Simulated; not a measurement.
# EuGe3Pt: how far a computed U hangs on its recipe

Linear response gives U from how a shell's filling answers a small shift of its potential. The runs below do this for EuGe3Pt.

Calculated with an electronic-structure code; functionals named at each step; plane waves, U on orthogonalised atomic orbitals unless named otherwise, collinear spin, no spin–orbit coupling.

### Step 1. Set-up

Symmetry: I4mm, No. 107, tetragonal system. Conventional cell: a = 4.463 Å, b = 4.463 Å, c = 10.062 Å, α = 90.00°, β = 90.00°, γ = 90.00°. Eu has 12 Ge at 3.30 to 3.41 Å and 5 Pt at 3.49 to 3.55 Å nearest. Nearest to Ge lie 1 Pt at 2.45 Å and 4 Ge at 2.68 Å and 4 Eu at 3.30 Å. Nearest to Ge lie 2 Pt at 2.49 Å and 6 Ge at 2.68 to 3.16 Å and 4 Eu at 3.31 to 3.41 Å. Nearest to Pt lie 5 Ge at 2.45 to 2.49 Å and 5 Eu at 3.49 to 3.55 Å. Farther neighbours are not listed.

Structure file:

```cif
data_structure
_symmetry_space_group_name_H-M 'P 1'
_symmetry_Int_Tables_number 1
_cell_length_a 5.9392
_cell_length_b 5.9392
_cell_length_c 5.9392
_cell_angle_alpha 135.859
_cell_angle_beta 135.859
_cell_angle_gamma 64.199
_cell_volume 100.23
loop_
_atom_site_label
_atom_site_type_symbol
_atom_site_fract_x
_atom_site_fract_y
_atom_site_fract_z
_atom_site_occupancy
Eu1 Eu 0.00000 0.00000 0.00000 1
Ge2 Ge 0.40450 0.40450 0.00000 1
Ge3 Ge 0.75688 0.25688 0.50000 1
Ge4 Ge 0.25688 0.75688 0.50000 1
Pt5 Pt 0.64751 0.64751 0.00000 1
```

### Step 2. Choosing the state

The response depends on the magnetic state, so a state is chosen first, with a typed U.

2 starts were run under PBE with U = 6.12 eV on Eu f, ortho-atomic projectors; the lowest per atom is taken, and its run is shown. Energies are taken at zero occupation width.

input.yaml reads:

```yaml
crystal:
  lattice:
    - [-2.23165, 2.23165, 5.03125]
    - [2.23165, -2.23165, 5.03125]
    - [2.23165, 2.23165, -5.03125]
  atoms:
    - { symbol: Eu, position: [0.0, 0.0, 0.0], spin: 7.0 }
    - { symbol: Ge, position: [0.4045, 0.4045, 0.0] }
    - { symbol: Ge, position: [0.75688, 0.25688, 0.5] }
    - { symbol: Ge, position: [0.25688, 0.75688, 0.5] }
    - { symbol: Pt, position: [0.64751, 0.64751, 0.0] }
magnetization:
  spin_polarized: true
kpoints:
  mp_grid: { grid: [10, 10, 10] }
hamiltonian:
  xc: pbe
  hubbard:
    sites: [{ species: Eu, l: f, u_eff: 6.12 }]
    projectors: ortho-atomic
scf:
  occupations: { method: fermi_dirac, width: 0.1 }
output:
  eigenvalues: true
```

Run with:

```console
$ dft run input.yaml --threads 4 --pin off --max-ram 8192MiB --backend cpu --events-out ev --progress --plain --runs-dir out
```

Numbers of over 12 decimals in the logs are rounded to 6 here.

What it wrote:

```text
Engine: dft, x86_64-unknown-linux-gnu
Pseudopotentials: kind: paw
Pseudopotential: Eu, paw, valence charge 17, recommended cutoff 420 eV (normal), Eu.paw
Pseudopotential: Ge, paw, valence charge 14, recommended cutoff 420 eV (normal), Ge.paw
Pseudopotential: Pt, paw, valence charge 18, recommended cutoff 420 eV (normal), Pt.paw
Functional definition: PBE
  parameter kappa = 0.804
  parameter beta = 0.066725
  exchange = pbe_x(kappa = kappa, mu = beta*pi^2/3)
  correlation = pbe_c(beta = beta)
Crystal: 5 atoms, lattice volume = 100.228 Å³
Basis set: ecut = 420 eV, 1977 PW (Γ)
Bands: 52, of which v1, the nominal top of the filled ones, is band 39 counted from 1 (38 counted from 0)
Symmetry: 8 space group operations
Space group: I4mm (ITA 107), of the structure as read, at distance tolerance 4.6e-5 Å
Magnetic group: BNS 107.227 (UNI 887), of the structure as read, at distance tolerance 4.6e-5 Å
k-points: 102 of 1000 (time reversal used)
Non-local potential: Eu, projectors of the file, l = 0: 3, l = 1: 2, l = 2: 2, l = 3: 3
Non-local potential: Ge, projectors of the file, l = 0: 2, l = 1: 2, l = 2: 3, l = 3: 1
Non-local potential: Pt, projectors of the file, l = 0: 3, l = 1: 2, l = 2: 2, l = 3: 1
PAW form: soft (Blöchl's): semilocal exchange-correlation on the pseudo side does not see the compensation charge
PAW one-centre angular grid: Eu, 590 points (default); XC on 64 Gauss nodes
PAW one-centre angular grid: Ge, 590 points (default); XC on 64 Gauss nodes
PAW one-centre angular grid: Pt, 590 points (default); XC on 64 Gauss nodes
[...]
Magnetization: 6.9799 μB (41.9899 up, 35.0101 down)
Absolute magnetization: 7.1525 μB (∫|ρ↑−ρ↓|, with the PAW one-centre terms)
Spin contamination: 0.0901 ħ² per cell (⟨S²⟩ above its minimum at these occupations)
Per-site moments (μB) at R_I (Å): [(6.925166, 1.360874), (-0.010415, 1.008681), (-0.012839, 1.026407), (-0.012839, 1.026407), (-0.018550, 1.008681)]
Free energy (F): -34177.365118 eV
Harris-Foulkes:  -34177.365118 eV  (|F-HF|=4.87e-8)
Internal energy: -34177.315925 eV  (E = F + TS)
E sigma→0 (E₀):  -34177.340521 eV
Entropy (-TS):   -0.049193 eV (-9.839 meV/atom)
Fermi energy:    13.736606 eV
--- Per-component energies (eV) ---
  E_band       = -512.293732
  E_kinetic    = 1325.751144
  E_local      = -10374.085491  (includes V_loc(G=0)·N_el)
  E_nonlocal   = 1931.931043
  E_hartree    = 4388.782522
  E_xc         = -668.501907
  E_vxc        = -703.347475  (∫ρ·V_xc dr)
  E_hubbard    = 0.204853  (on-site DFT+U / exact-exchange correction)
  E_vhub       = -20.870822  (the Hubbard potential's part of the band-sum identity)
  E_paw        = -21902.495902  (= ΣΔE_a)
  E_vpaw       = -1449.233684  (= ΣTr[D̂ρ^β])
  E_aug_tail   = 0.001136  (compensation charges beyond the density's cutoff)
  E_ewald      = -8878.903322
  E_smearing   = -0.049193  (= −TS)
  E_closure    = 0.000000  (closes the sum)
  Σ components = -34177.365118   (vs F -34177.365118, Δ=0.00e0)
--- Band table (eV; the first three rows and the last of 204) ---
  k-point 0 ↑: bands = [... 35 lower, 11.7359, 11.8328, 11.8328, 11.8774, 11.9130, 11.9234, 14.2194, 14.2194, ... 9 higher]
  k-point 1 ↑: bands = [... 35 lower, 11.8002, 11.8191, 11.8366, 11.9019, 12.1531, 12.1782, 13.2348, 13.4514, ... 9 higher]
  k-point 2 ↑: bands = [... 35 lower, 11.7994, 11.8268, 11.8427, 11.9064, 12.1668, 12.3028, 12.4550, 13.5002, ... 9 higher]
  k-point 101 ↓: bands = [... 35 lower, 15.6096, 15.7967, 15.9424, 16.2658, 16.7525, 16.7525, 17.0187, 17.8609, ... 9 higher]
Occupation matrices written to <dir>
[key lines of the parts left out:]
SCF converged after 16 iterations (8 of them in the search for the orbital order of the open f shells)
```

Elapsed: 90 s, on 4 threads of Intel Xeon at 2.70GHz, shared host; peak memory 1.3 GiB; 5.4 min of CPU time.

| start | atoms | final state | energy (meV an atom) |
| --- | --- | --- | --- |
| parallel + | 5 | ferromagnetic | 0.0 |
| compensated q=(0,0,1/2) +− | 10 | antiferromagnetic | 1.2 |

Spin moment in the sphere by atom:

| atom | spin moment in the sphere (μB) |
| --- | --- |
| Eu1 | 6.93 |
| Ge2 | -0.01 |
| Ge3 | -0.01 |
| Ge4 | -0.01 |
| Pt5 | -0.02 |

Spin density of the compensated q=(0,0,1/2) +− start:

Spin density in the ab plane at fractional z = 0.000, with atoms of Eu and Ge and Pt within 0.2 Å of it.

Values in e/Å³, 16 rows by 16 columns, each cell a mean:
```
11  6  1  0  0  0  0  0  0  0  0  0  0  0  1  4
 2  2  0  0  0  0  0  0  0  0  0  0  0  0  0  1
 0  0  0  0  0  0  0  0  0  0  0  0  0  0  0  0
 0  0  0  0  0  0  0  0  0  0  0  0  0  0  0  0
 0  0  0  0  0  0  0  0  0  0  0  0  0  0  0  0
 0  0  0  0  0  0  0  0  0  0  0  0  0  0  0  0
 0  0  0  0  0  0  0  0  0  0  0  0  0  0  0  0
 0  0  0  0  0  0  0  0  0  0  0  0  0  0  0  0
 0  0  0  0  0  0  0  0  0  0  0  0  0  0  0  0
 0  0  0  0  0  0  0  0  0  0  0  0  0  0  0  0
 0  0  0  0  0  0  0  0  0  0  0  0  0  0  0  0
 0  0  0  0  0  0  0  0  0  0  0  0  0  0  0  0
 0  0  0  0  0  0  0  0  0  0  0  0  0  0  0  0
 0  0  0  0  0  0  0  0  0  0  0  0  0  0  0  1
 4  1  0  0  0  0  0  0  0  0  0  0  0  0  2  6
14  4  0  0  0  0  0  0  0  0  0  0  0  0  2 11
```
Columns run along a (5.9 Å), rows up along b (5.9 Å). Atoms in or near the plane, at fractional coordinates: Eu at (0.00, 0.00), Ge at (0.40, 0.40), Pt at (0.65, 0.65).

### Step 3. PBE

A run without U, to see what the plain functional makes of this start.

input.yaml, the sections that differ from step 2:

```yaml
crystal:
  lattice:
    - [-2.23165, 2.23165, 5.03125]
    - [2.23165, -2.23165, 5.03125]
    - [2.23165, 2.23165, -5.03125]
  atoms:
    - { symbol: Eu, position: [0.0, 0.0, 0.0], spin: 7.6 }
    - { symbol: Ge, position: [0.4045, 0.4045, 0.0] }
    - { symbol: Ge, position: [0.75688, 0.25688, 0.5] }
    - { symbol: Ge, position: [0.25688, 0.75688, 0.5] }
    - { symbol: Pt, position: [0.64751, 0.64751, 0.0] }
hamiltonian:
  xc: pbe
# magnetization, kpoints, scf, output: as in step 2
```

What it wrote:

```text
Warning: where an SCF of this run starts from atoms to list the orders of its open shells, Eu (site 0, from 0) starts with 6.32 μB on its 4f shell and 0.68 μB on its 5d shell, in the place of the 7.60 μB that the deck gives it: its open shells can hold no more by Hund's first rule. To start from spheres of the given moment, type scf.initial_density.shell_occupations: []
[...]
Crystal: 5 atoms, lattice volume = 100.228 Å³
Basis set: ecut = 420 eV, 1977 PW (Γ)
Bands: 51, of which v1, the nominal top of the filled ones, is band 39 counted from 1 (38 counted from 0)
Symmetry: 8 space group operations
[...]
k-points: 102 of 1000 (time reversal used)
[...]
Starting moments: Σ|m| = 7.6 μB on 1 of 5 sites
[...]
SCF iter   1: F=—  HF=-34177.664733 eV  |F-HF|=—  |Δ(HF+E_count)|=         —  Δρ=3.89e-2 (↑3.89e-2 ↓3.12e-2)  dr2=4.69e0  dr2_m=3.19e-1  M=6.628 μB ∫|m|=6.852 μB  β_m=0.30  ethr=3.10e-3  ⟨swp⟩=6.5  Hψ=35062  notcnv=0
[...]
SCF iter  13: F=-34177.790460 eV  HF=-34177.790460 eV  |F-HF|=1.13e-8  |Δ(HF+E_count)|=   4.24e-9  Δρ=2.23e-6 (↑2.23e-6 ↓8.42e-7)  dr2=1.01e-8  dr2_m=8.93e-10  M=6.765 μB ∫|m|=6.962 μB  ethr=2.81e-11  ⟨swp⟩=7.9  Hψ=38398  notcnv=0
SCF 1 converged in 13 iterations: F = -34177.790460 eV  dr2 = 1.01e-8
[...]
SCF converged after 13 iterations
Magnetization: 6.7651 μB (41.8825 up, 35.1175 down)
Absolute magnetization: 6.9616 μB (∫|ρ↑−ρ↓|, with the PAW one-centre terms)
[...]
Per-site moments (μB) at R_I (Å): [(6.727563, 1.360874), (-0.011160, 1.008681), (-0.014581, 1.026407), (-0.014581, 1.026407), (-0.018578, 1.008681)]
Free energy (F): -34177.790460 eV
[...]
Internal energy: -34177.691922 eV  (E = F + TS)
E sigma→0 (E₀):  -34177.741191 eV
Entropy (-TS):   -0.098537 eV (-19.707 meV/atom)
Fermi energy:    13.899154 eV
[...]
--- Band table (eV; the first three rows and the last of 204) ---
  k-point 0 ↑: bands = [... 35 lower, 13.1896, 13.4115, 13.4115, 13.4340, 13.4681, 13.4777, 14.3809, 14.3809, ... 8 higher]
  k-point 1 ↑: bands = [... 35 lower, 13.0581, 13.4069, 13.4091, 13.4434, 13.4689, 13.4850, 13.6931, 13.7391, ... 8 higher]
  k-point 2 ↑: bands = [... 35 lower, 13.1581, 13.3964, 13.4062, 13.4390, 13.4509, 13.4804, 13.4970, 13.7698, ... 8 higher]
  k-point 101 ↓: bands = [... 35 lower, 15.4938, 15.7471, 15.7942, 16.2795, 16.7414, 16.7961, 16.7961, 17.4615, ... 8 higher]
```

It took 50 s on 4 threads; peak memory 0.99 GiB.

This step gave:

| Item | Value |
| --- | --- |
| magnetization | 6.765 μB |
| final state | ferromagnetic |
| largest moment | 6.728 μB |

### Step 4. PBE, one cell

The cheapest recipe shifts the site in the one cell.

Changes to input.yaml since step 3:

```diff
@@ -14,5 +14,8 @@
 kpoints:
-  mp_grid: { grid: [10, 10, 10] }
+  mp_grid: { grid: [9, 9, 9] }
 hamiltonian:
   xc: pbe
+  hubbard:
+    sites: [{ species: Eu, l: f, u_eff: linear-response }]
+    projectors: ortho-atomic
 scf:
```

What it wrote:

```text
[...]
davidson cushion auto → off  (block headroom 8 ≥ Hubbard manifold empty extent 4; pin scf.eigensolver.cushion to override)
LR-U cycle 1: input U_eff = [0.000] eV
Crystal: 5 atoms, lattice volume = 100.228 Å³
Basis set: ecut = 420 eV, 1977 PW (Γ)
Bands: 51, of which v1, the nominal top of the filled ones, is band 39 counted from 1 (38 counted from 0)
Symmetry: 8 space group operations
[...]
k-points: 75 of 729 (time reversal used)
[...]
Starting moments: Σ|m| = 7.6 μB on 1 of 5 sites
[...]
SCF iter   8: F=—  HF=-34177.639375 eV  |F-HF|=—  |Δ(HF+E_count)|=   1.70e-1  Δρ=1.06e-2 (↑1.06e-2 ↓9.54e-4)  dr2=1.27e-1  dr2_m=2.69e-2  M=6.643 μB ∫|m|=6.868 μB  β_m=0.30  ethr=8.44e-5  ⟨swp⟩=3.0  Hψ=15309  notcnv=0
[...]
spin-set hold released at iteration 8 (site moments contracting): the magnetisation degrees of freedom join the quasi-Newton model from the next iteration; the mixer history was flushed
SCF iter   9: F=—  HF=-34177.731585 eV  |F-HF|=—  |Δ(HF+E_count)|=   9.22e-2  Δρ=1.46e-2 (↑1.46e-2 ↓1.36e-3)  dr2=2.27e-1  dr2_m=4.70e-2  M=6.867 μB ∫|m|=7.072 μB  β_m=0.21  ethr=8.44e-5  ⟨swp⟩=3.7  Hψ=17058  notcnv=0  recentre
[...]
SCF iter  13: F=—  HF=-34177.790002 eV  |F-HF|=—  |Δ(HF+E_count)|=   8.26e-5  Δρ=1.74e-4 (↑1.74e-4 ↓3.86e-5)  dr2=4.01e-5  dr2_m=7.63e-6  M=6.748 μB ∫|m|=6.964 μB  β_m=0.79  ethr=6.49e-8  ⟨swp⟩=4.1  Hψ=28518  notcnv=0
eigensolver tolerance schedule: the retry pair's looser diagonalisation over-reported the residual by 0.25 of it (diagonalisation noise at 0.25 of the residual, at the tolerance the schedule requests for it); recorded, not acted on — ethr = c·dr2/N_el stays at c = 1.0e-1
SCF iter  14: F=—  HF=-34177.790000 eV  |F-HF|=—  |Δ(HF+E_count)|=   1.68e-6  Δρ=1.17e-4 (↑1.17e-4 ↓1.83e-5)  dr2=1.65e-5  dr2_m=3.00e-6  M=6.751 μB ∫|m|=6.967 μB  β_m=0.90  ethr=5.21e-8  ⟨swp⟩=2.5  Hψ=14031  notcnv=0
[...]
SCF iter  23: F=-34177.790000 eV  HF=-34177.790000 eV  |F-HF|=0.00e0  |Δ(HF+E_count)|=  7.28e-12  Δρ=1.53e-8 (↑1.53e-8 ↓1.23e-8)  dr2=9.82e-13  dr2_m=1.79e-14  M=6.750 μB ∫|m|=6.966 μB  ethr=1.81e-12 (applied; sched 1.00e-12)  ⟨swp⟩=2.0  Hψ=13526  notcnv=0
SCF 1 converged in 23 iterations: F = -34177.790000 eV  dr2 = 9.82e-13
[...]
Starting moments: Σ|m| = 7.6 μB on 1 of 5 sites; this step starts from the density that it was given
[...]
SCF 2 converged in 11 iterations: F = -34177.705268 eV  dr2 = 7.38e-13
LR-U cycle 1: largest |computed − input| of the U and V asked for = 7.1717 eV
LR-U result after 1 cycle(s), on one cell, whose images are shifted too, at d_alpha = 0.0125 eV:
  orbit [0]: n₀ = 6.7792, χ₀ = -0.6403 eV⁻¹, χ = -0.1145 eV⁻¹, U = 7.172 eV (written back: yes)
Signs of the perturbation — each orbit's converged response is one sign's alone; on orbit [0], the minus sign is not solved: the plus sign's trace and free energy read its response alike
[...]
spin-set hold released at iteration 10 (settled: charge residual and site-moment steps within their bounds): the magnetisation degrees of freedom join the quasi-Newton model from the next iteration; the mixer history was flushed
[...]
SCF 3 converged in 15 iterations: F = -34177.330554 eV  dr2 = 4.48e-8
SCF converged after 15 iterations
Magnetization: 6.9891 μB (41.9945 up, 35.0055 down)
Absolute magnetization: 7.1604 μB (∫|ρ↑−ρ↓|, with the PAW one-centre terms)
[...]
Per-site moments (μB) at R_I (Å): [(6.936036, 1.360874), (-0.010055, 1.008681), (-0.013051, 1.026407), (-0.013051, 1.026407), (-0.018437, 1.008681)]
Free energy (F): -34177.330554 eV
[...]
Internal energy: -34177.275963 eV  (E = F + TS)
E sigma→0 (E₀):  -34177.303259 eV
Entropy (-TS):   -0.054591 eV (-10.918 meV/atom)
Fermi energy:    13.730198 eV
[...]
--- Band table (eV; the first three rows and the last of 150) ---
  k-point 0 ↑: bands = [... 35 lower, 11.3876, 11.4565, 11.5122, 11.5252, 11.7541, 11.7541, 14.1993, 14.1993, ... 8 higher]
  k-point 1 ↑: bands = [... 35 lower, 11.3844, 11.3971, 11.4818, 11.4948, 12.1040, 12.1768, 13.0666, 13.3428, ... 8 higher]
  k-point 2 ↑: bands = [... 35 lower, 11.3771, 11.4165, 11.4648, 11.5000, 11.8829, 12.1284, 12.3692, 13.7844, ... 8 higher]
  k-point 74 ↓: bands = [... 35 lower, 15.7139, 15.7388, 15.9854, 16.3994, 16.4298, 16.5505, 17.7847, 17.7863, ... 8 higher]
Occupation matrices written to <dir>
```

Wall time 2.1 min (4 threads); peak memory 1.1 GiB; 7.7 min of CPU time.

Site by site:

| site | electrons | χ₀ (1/eV) | χ (1/eV) | U (eV) |
| --- | --- | --- | --- | --- |
| Eu1 | 6.779 | -0.6403 | -0.1145 | 7.17 |

For Eu1 the on-site elements alone give 1/χ₀ − 1/χ = 7.17 eV, the inverses of the full matrices 7.17 eV, and the program reports 7.17 eV. The state, moments and gap printed next belong to the closing SCF at this U.

This step gave:

| Item | Value |
| --- | --- |
| magnetization | 6.989 μB |
| final state | ferromagnetic |
| largest moment | 6.936 μB |

U on Eu is 7.17 eV. All images of the site are shifted together here, so the value is not converged.

### Step 5. PBE, q-mesh 2×2×2

A mesh of wavevectors stands for a supercell in which the shifted site is farther from its images.

Changes to input.yaml since step 4:

```diff
@@ -14,3 +14,3 @@
 kpoints:
-  mp_grid: { grid: [9, 9, 9] }
+  mp_grid: { grid: [10, 10, 10] }
 hamiltonian:
@@ -20,2 +20,3 @@
     projectors: ortho-atomic
+    lr: { qmesh: [2, 2, 2] }
 scf:
```

What it wrote:

```text
[...]
LR-U cycle 1: input U_eff = [0.000] eV
Crystal: 5 atoms, lattice volume = 100.228 Å³
Basis set: ecut = 420 eV, 1977 PW (Γ)
Bands: 51, of which v1, the nominal top of the filled ones, is band 39 counted from 1 (38 counted from 0)
Symmetry: 8 space group operations
[...]
k-points: 102 of 1000 (time reversal used)
[...]
Starting moments: Σ|m| = 7.6 μB on 1 of 5 sites
[...]
SCF iter  22: F=-34177.790460 eV  HF=-34177.790460 eV  |F-HF|=7.28e-12  |Δ(HF+E_count)|=    0.00e0  Δρ=1.93e-8 (↑1.93e-8 ↓1.89e-8)  dr2=2.43e-12  dr2_m=2.38e-14  M=6.765 μB ∫|m|=6.962 μB  ethr=1.81e-12 (applied; sched 1.00e-12)  ⟨swp⟩=2.0  Hψ=18401  notcnv=0
SCF 1 converged in 22 iterations: F = -34177.790460 eV  dr2 = 2.43e-12
[...]
LR-U reference ψ shed before the perturbed-orbit SCFs — 0.30 GiB of wavefunction and exchange-operator storage released
NSCF: frozen V_eff on 102 k-points
[...]
DFPT response loops at q = (0, -0.5, 0) (fractional): preconditioner auto → Kerker (q_TF=auto, 2.611 Å⁻¹) (partly filled bands, converged f_vac=0.000); β = 1.00, the filter's whole step (`scf.mixing.beta` (0.30) is not read by the response loops under this deck's `scf.mixing.preconditioner`; to damp them name `kerker` or `kerker_dos`, under which they read `scf.mixing.beta`, and type it under 1.00, their step now; both keys bind the ground state too); Broyden in place of MSR1
[...]
LR-U cycle 1: largest |computed − input| of the U and V asked for = 7.3907 eV
LR-U result after 1 cycle(s), on the 2×2×2 q mesh at shift [0, 0, 0]:
[...]
q = [0.0000, 0.0000, 0.0000], weight 0.1250: sites [0] shifted on 102 pairs of k-points with 51 bands, 7 passes, the loops' stops and last bands leave some 4.5e-5 eV⁻¹ in χ
[...]
SCF 2 converged in 15 iterations: F = -34177.326455 eV  dr2 = 4.18e-8
SCF converged after 15 iterations
Magnetization: 6.9919 μB (41.9960 up, 35.0040 down)
Absolute magnetization: 7.1608 μB (∫|ρ↑−ρ↓|, with the PAW one-centre terms)
[...]
Per-site moments (μB) at R_I (Å): [(6.938082, 1.360874), (-0.010185, 1.008681), (-0.012557, 1.026407), (-0.012557, 1.026407), (-0.018583, 1.008681)]
Free energy (F): -34177.326455 eV
[...]
Internal energy: -34177.277580 eV  (E = F + TS)
E sigma→0 (E₀):  -34177.302018 eV
Entropy (-TS):   -0.048875 eV (-9.775 meV/atom)
Fermi energy:    13.728332 eV
[...]
--- Band table (eV; the first three rows and the last of 204) ---
  k-point 0 ↑: bands = [... 35 lower, 11.2985, 11.3686, 11.4293, 11.4432, 11.7533, 11.7533, 14.1964, 14.1964, ... 8 higher]
  k-point 1 ↑: bands = [... 35 lower, 11.2956, 11.3086, 11.4094, 11.4106, 12.0553, 12.0985, 13.1987, 13.4291, ... 8 higher]
  k-point 2 ↑: bands = [... 35 lower, 11.2885, 11.3229, 11.3934, 11.4146, 11.9874, 12.2741, 12.4015, 13.4808, ... 8 higher]
  k-point 101 ↓: bands = [... 35 lower, 15.6162, 15.7984, 15.9511, 16.2660, 16.7502, 16.7502, 17.0317, 17.8820, ... 8 higher]
Occupation matrices written to <dir>
```

It took 10 min on 4 threads; peak memory 4.6 GiB; 38 min of CPU time.

The response of each shell:

| site | electrons | χ₀ (1/eV) | χ (1/eV) | U (eV) |
| --- | --- | --- | --- | --- |
| Eu1 | 6.780 | -1.029 | -0.1194 | 7.39 |

For Eu1 the on-site elements alone give 1/χ₀ − 1/χ = 7.40 eV, the inverses of the full matrices 7.37 eV, and the program reports 7.39 eV, after an interpolation towards a dense mesh that it makes on unshifted meshes and on single cells of several shells. The state, moments and gap printed next belong to the closing SCF at this U.

Numbers from this step:

- magnetization: 6.992 μB
- final state: ferromagnetic
- largest moment: 6.938 μB

U on Eu is 7.39 eV here against 7.17 eV (+3 %) in the run that differs in the way the response is sampled and in its k-mesh (PBE, one cell), at 5.0 times its CPU time. Only one of the two values carries the program's interpolation, which is part of the difference.

(Part 1 of 2 ends here.)

[Logs and program files are shortened in this print: banners, set-up blocks, solver, clock and traceback lines can be left out without a mark of their own.]

[Logs are printed without paths, hosts, clocks, repeated set-up lines and the standing remarks that a program may print on its own settings, such as how far it seeks lower states.]

[Hosts, paths, dates, database ids (printed as entryN), source tags and the programs' standing remarks are cut or masked in the printed files.]

[Where a cell is said to come from a database of computed structures, the database is the Materials Project.]
